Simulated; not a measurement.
# Optical spectrum of PbSe (Clausthalite), level by level

Aim: to see which settings the spectrum of PbSe (Clausthalite) depends on, and what each costs.

Method: DFT, PBE, plane-wave PAW, default files, scalar-relativistic, independent-particle optical response without local fields.

### 1. Starting point

Symmetry: Fm-3m, No. 225, cubic system. The conventional cell has a = 6.121 Å, b = 6.121 Å, c = 6.121 Å, α = 90.00°, β = 90.00°, γ = 90.00°. Nearest to Pb lie 6 Se at 3.06 Å. Nearest to Se lie 6 Pb at 3.06 Å. Farther neighbours and most contacts between anions are not listed.

Structure file:

```cif
data_structure
_symmetry_space_group_name_H-M 'P 1'
_symmetry_Int_Tables_number 1
_cell_length_a 4.3284
_cell_length_b 4.3284
_cell_length_c 4.3284
_cell_angle_alpha 60.000
_cell_angle_beta 60.000
_cell_angle_gamma 60.000
_cell_volume 57.34
loop_
_atom_site_label
_atom_site_type_symbol
_atom_site_fract_x
_atom_site_fract_y
_atom_site_fract_z
_atom_site_occupancy
Pb1 Pb 0.00000 0.00000 0.00000 1
Se2 Se 0.50000 0.50000 0.50000 1
```

### 2. Spectrum

With the density converged, the vertical transitions are summed over the zone.

File input.yaml:

```yaml
crystal:
  lattice:
    - [0.0, 3.06065, 3.06065]
    - [3.06065, 0.0, 3.06065]
    - [3.06065, 3.06065, 0.0]
  atoms:
    - { symbol: Pb, position: [0.0, 0.0, 0.0] }
    - { symbol: Se, position: [0.5, 0.5, 0.5] }
kpoints:
  mp_grid: { grid: [6, 6, 6] }
scf:
  occupations: { method: gaussian, width: 0.02 }
hamiltonian:
  xc: pbe
  pseudopotentials: { kind: paw }
output:
  optics:
    e_range: [0, 20]
    de: 0.05
    sigma: 0.1
    nscf_kmesh: { grid: [8, 8, 8] }
    bands: { spectra_wanted_up_to: 20 }
```

Launch:

```bash
$ dft run input.yaml --threads 4 --pin off --max-ram 8192MiB --backend cpu --events-out ev --progress --plain --runs-dir out
```

Numbers of over 12 decimals in the logs are rounded to 6 here.

What it wrote:

```text
[...]
Crystal: 2 atoms, lattice volume = 57.342 Å³
Basis set: ecut = 420 eV, 1139 PW (Γ)
Bands: 19, of which v1, the nominal top of the filled ones, is band 15 counted from 1 (14 counted from 0)
[...]
Space group: Fm-3m (ITA 225), of the structure as read, at distance tolerance 3.9e-5 Å
k-points: 16 of 216
[...]
preconditioner: auto → none  [insulator: Δε(μ)=0.288 eV  Ē_g=15.328 eV  σ=0.020 eV  W_gap=1.00  n_scr=14 (ndim 8)  ℏωp=21.9 eV  f_vac=0.019  D(μ)=0.00/eV (n_scr^D=0)  ε∞_Penn≈3.0]
[...]
SCF 1 converged in 10 iterations: F = -17376.605996 eV  dr2 = 3.43e-14
[...]
SCF converged after 10 iterations
Free energy (F): -17376.605996 eV
[...]
Fermi energy:    9.175880 eV
[...]
(head of the table of spectra)
# eps_inf(xx yy zz) = 22.891936 22.891936 22.891936
# eps_inf_bands = all
# eps_inf_summed_bands(xx yy zz) = 22.832246 22.832246 22.832246
# eps_inf_completed(xx yy zz) = 22.891936 22.891936 22.891936
# k_sum = mesh_cells
# eps2_relative_error = 0.0010
# eps_inf_relative_error = 0.0037
# f_sum_n_eff(xx yy zz) = 19.560234 19.560234 19.560234 of n_electrons = 30.000000
# f_sum_n_eff_momentum_only(xx yy zz) = 13.093063 13.093063 13.093063
# n_bands = 45
# n_bands_set_by = photon_energy
# valid_up_to_ev = 29.499908
# evaluated_top_ev = 81.050000
# all_electron_strengths = true
# band_completion = completed
# lanczos_steps = 6
# wanted_up_to_ev = 20.000000
# change_inside_cells = 0.0007 (estimated)
```

It took 13 s on 4 threads of Intel Xeon Platinum 8259CL at 2.50GHz (Skylake/Cascade Lake), shared host; peak memory 0.92 GiB.

Read-outs, printed or worked out from the files:

* electronic dielectric constant ε∞, mean over x, y and z (by symmetry where fewer were run): 22.89
* absorption onset, first axis (α over 10⁴ cm⁻¹, or the direct gap if that lies higher): 0.5395 eV
* main peak of Im epsilon, first axis: 2.546 eV
* centre of weight of the strongest loss peak in the window: 14.91 eV
* photocurrent from vertical transitions in a film 500 nm thick on a perfect mirror (two passes), AM1.5G, no front reflection, all carriers collected: 64.38 mA/cm²
* least direct gap on the mesh: 0.2874 eV
* bands summed: 45
* spectra valid up to: 29.50 eV
* program's estimate of the k-sum error in Im epsilon: 0.1 %
* electrons in the f-sum: 19.56

The Im ε, any direction by photon energy; read off at these points:

```
photon energy (eV)  Im ε, any direction
               0.0                    0
               0.5                 1.67
               1.0                 4.35
               1.5                 10.8
               2.0                 24.8
               2.5                 52.3
               3.0                 24.0
               3.5                 14.7
               4.0                 8.15
               4.5                 4.95
               5.0                 3.41
               5.5                 2.79
               6.0                 2.46
               6.5                 2.69
               7.0                 4.21
               7.5                 2.92
               8.0                 4.76
               8.5                 2.93
               9.0                 2.12
               9.5                 2.18
              10.0                 2.15
              10.5                 1.75
              11.0                 1.56
              11.5                 1.35
              12.0                 1.15
              12.5                0.948
              13.0                0.832
              13.5                0.613
              14.0                0.448
              14.5                0.390
              15.0                0.348
              15.5                0.312
              16.0                0.333
              16.5                0.325
              17.0                0.320
              17.5                0.317
              18.0                0.506
              18.5                0.649
              19.0                0.649
              19.5                0.507
              20.0                0.463
```

The Im ε, any direction has its highest peak at 2.55 eV. 

### 3. Functional LDA

The cell stays as it is, so only the potential changes with the functional.

This step: DFT, LDA, plane-wave PAW, default files, scalar-relativistic, independent-particle optical response without local fields.

Changes to input.yaml since step 2:

```diff
@@ -13,3 +13,3 @@
 hamiltonian:
-  xc: pbe
+  xc: lda
   pseudopotentials: { kind: paw }
```

What it wrote:

```text
[...]
Crystal: 2 atoms, lattice volume = 57.342 Å³
Basis set: ecut = 420 eV, 1139 PW (Γ)
Bands: 19, of which v1, the nominal top of the filled ones, is band 15 counted from 1 (14 counted from 0)
[...]
k-points: 16 of 216
[...]
SCF 1 converged in 10 iterations: F = -16986.645850 eV  dr2 = 1.04e-13
[...]
SCF converged after 10 iterations
Free energy (F): -16986.645850 eV
[...]
Fermi energy:    8.750952 eV
[...]
(head of the table of spectra)
# eps_inf(xx yy zz) = 26.310414 26.310414 26.310414
# eps_inf_bands = all
# eps_inf_summed_bands(xx yy zz) = 26.250569 26.250569 26.250569
# eps_inf_completed(xx yy zz) = 26.310414 26.310414 26.310414
# k_sum = mesh_cells
# eps2_relative_error = 0.0028
# eps_inf_relative_error = 0.0037
# f_sum_n_eff(xx yy zz) = 19.555120 19.555120 19.555120 of n_electrons = 30.000000
# f_sum_n_eff_momentum_only(xx yy zz) = 13.105841 13.105841 13.105841
# n_bands = 45
# n_bands_set_by = photon_energy
# valid_up_to_ev = 29.488678
# evaluated_top_ev = 81.150000
# all_electron_strengths = true
# band_completion = completed
# lanczos_steps = 6
# wanted_up_to_ev = 20.000000
# change_inside_cells = 0.0007 (estimated)
```

Run time: 25 s. Hardware: 4 threads; peak memory 0.93 GiB; 96 s of CPU time.

Read-outs, printed or worked out from the files:

- electronic dielectric constant ε∞, mean over x, y and z (by symmetry where fewer were run): 26.31
- absorption onset, first axis (α over 10⁴ cm⁻¹, or the direct gap if that lies higher): 0.4279 eV
- main peak of Im epsilon, first axis: 2.424 eV
- centre of weight of the strongest loss peak in the window: 14.83 eV
- photocurrent from vertical transitions in a film 500 nm thick on a perfect mirror (two passes), AM1.5G, no front reflection, all carriers collected: 66.32 mA/cm²
- least direct gap on the mesh: 0.1844 eV
- spectra valid up to: 29.49 eV
- program's estimate of the k-sum error in Im epsilon: 0.28 %

The Im ε has structure finer than the step of the table below, so its rows give means over 1 eV, whole bins alone (the curve runs from 0 to 20 eV). Peaks (eV: height): base run 2.5: 53.0; functional LDA 2.4: 56.6.

The runs together. Im ε against photon energy; means over each step:

```
photon energy (eV)  base run  functional LDA
                 1      4.90            6.91
                 2      27.5            34.8
                 3      29.3            25.7
                 4      8.74            7.72
                 5      3.56            3.28
                 6      2.59            2.51
                 7      3.11            3.10
                 8      3.79            3.79
                 9      2.42            2.34
                10      2.04            2.00
                11      1.53            1.49
                12      1.16            1.14
                13     0.812           0.805
                14     0.463           0.455
                15     0.345           0.338
                16     0.323           0.323
                17     0.310           0.331
                18     0.503           0.588
                19     0.623           0.601
```

ε∞ goes from 22.9 to 26.3, the least direct gap goes from 0.287 to 0.184 eV, the onset goes from 0.539 to 0.428 eV and the main peak goes from 2.55 to 2.42 eV, at 1.9 times the base run's time.

### 4. Functional r2SCAN

r2SCAN is a meta-GGA; through the kinetic-energy density it tends to open gaps somewhat over a GGA.

This step: DFT, r2SCAN, plane-wave PAW, default files, scalar-relativistic, independent-particle optical response without local fields.

Changes to input.yaml since step 3:

```diff
@@ -13,3 +13,3 @@
 hamiltonian:
-  xc: lda
+  xc: r2scan
   pseudopotentials: { kind: paw }
```

What it wrote:

```text
[...]
Crystal: 2 atoms, lattice volume = 57.342 Å³
Basis set: ecut = 500 eV, 1459 PW (Γ), exchange–correlation on 128×128×128 points (64 copies of the dense FFT grid, shifted against one another)
Bands: 19, of which v1, the nominal top of the filled ones, is band 15 counted from 1 (14 counted from 0)
[...]
k-points: 16 of 216
[...]
SCF 1 converged in 8 iterations: F = -17400.327867 eV  dr2 = 3.15e-12
[...]
SCF converged after 8 iterations
Free energy (F): -17400.327867 eV
[...]
Fermi energy:    9.177146 eV
[...]
(head of the table of spectra)
# eps_inf(xx yy zz) = 17.628066 17.628066 17.628066
# eps_inf_bands = all
# eps_inf_summed_bands(xx yy zz) = 17.571577 17.571577 17.571577
# eps_inf_completed(xx yy zz) = 17.628066 17.628066 17.628066
# k_sum = mesh_cells
# eps2_relative_error = 0.0006
# eps_inf_relative_error = 0.0037
# f_sum_n_eff(xx yy zz) = 20.514439 20.514439 20.514439 of n_electrons = 30.000000
# f_sum_n_eff_momentum_only(xx yy zz) = 12.505558 12.505558 12.505558
# n_bands = 45
# n_bands_set_by = photon_energy
# valid_up_to_ev = 30.711558
# evaluated_top_ev = 83.400000
# all_electron_strengths = true
# band_completion = completed
# lanczos_steps = 7
# wanted_up_to_ev = 20.000000
# change_inside_cells = 0.0007 (estimated)
```

Elapsed: 30 s, on 4 threads; peak memory 1.1 GiB; 1.9 min of CPU time.

Read-outs, printed or worked out from the files:

* electronic dielectric constant ε∞, mean over x, y and z (by symmetry where fewer were run): 17.63
* absorption onset, first axis (α over 10⁴ cm⁻¹, or the direct gap if that lies higher): 0.8430 eV
* main peak of Im epsilon, first axis: 2.902 eV
* centre of weight of the strongest loss peak in the window: 15.53 eV
* photocurrent from vertical transitions in a film 500 nm thick on a perfect mirror (two passes), AM1.5G, no front reflection, all carriers collected: 55.51 mA/cm²
* least direct gap on the mesh: 0.5732 eV
* spectra valid up to: 30.71 eV
* program's estimate of the k-sum error in Im epsilon: 0.06 %
* electrons in the f-sum: 20.51

The Im ε has structure finer than the step of the table below, so its rows give means over 1 eV, whole bins alone (the curve runs from 0 to 20 eV). Peaks (eV: height): base run 2.5: 53.0; functional r2SCAN 2.9: 44.4.

The runs together. Im ε against photon energy; means over each step:

```
photon energy (eV)  base run  functional r2SCAN
                 1      4.90               1.78
                 2      27.5               13.2
                 3      29.3               33.8
                 4      8.74               12.0
                 5      3.56               4.61
                 6      2.59               2.69
                 7      3.11               2.76
                 8      3.79               3.23
                 9      2.42               2.90
                10      2.04               2.26
                11      1.53               1.78
                12      1.16               1.36
                13     0.812               1.03
                14     0.463              0.665
                15     0.345              0.424
                16     0.323              0.339
                17     0.310              0.327
                18     0.503              0.299
                19     0.623              0.520
```

ε∞ goes from 22.9 to 17.6, the least direct gap goes from 0.287 to 0.573 eV, the onset goes from 0.539 to 0.843 eV and the main peak goes from 2.55 to 2.90 eV, at 2.3 times the base run's time.

[end of part 1 of 2]

[Logs are printed without paths, hosts, clocks, repeated set-up lines and the standing remarks that a program may print on its own settings, such as how far it seeks lower states.]

[Hosts, paths, dates, database ids (printed as entryN), source tags and the programs' standing remarks are cut or masked in the printed files.]
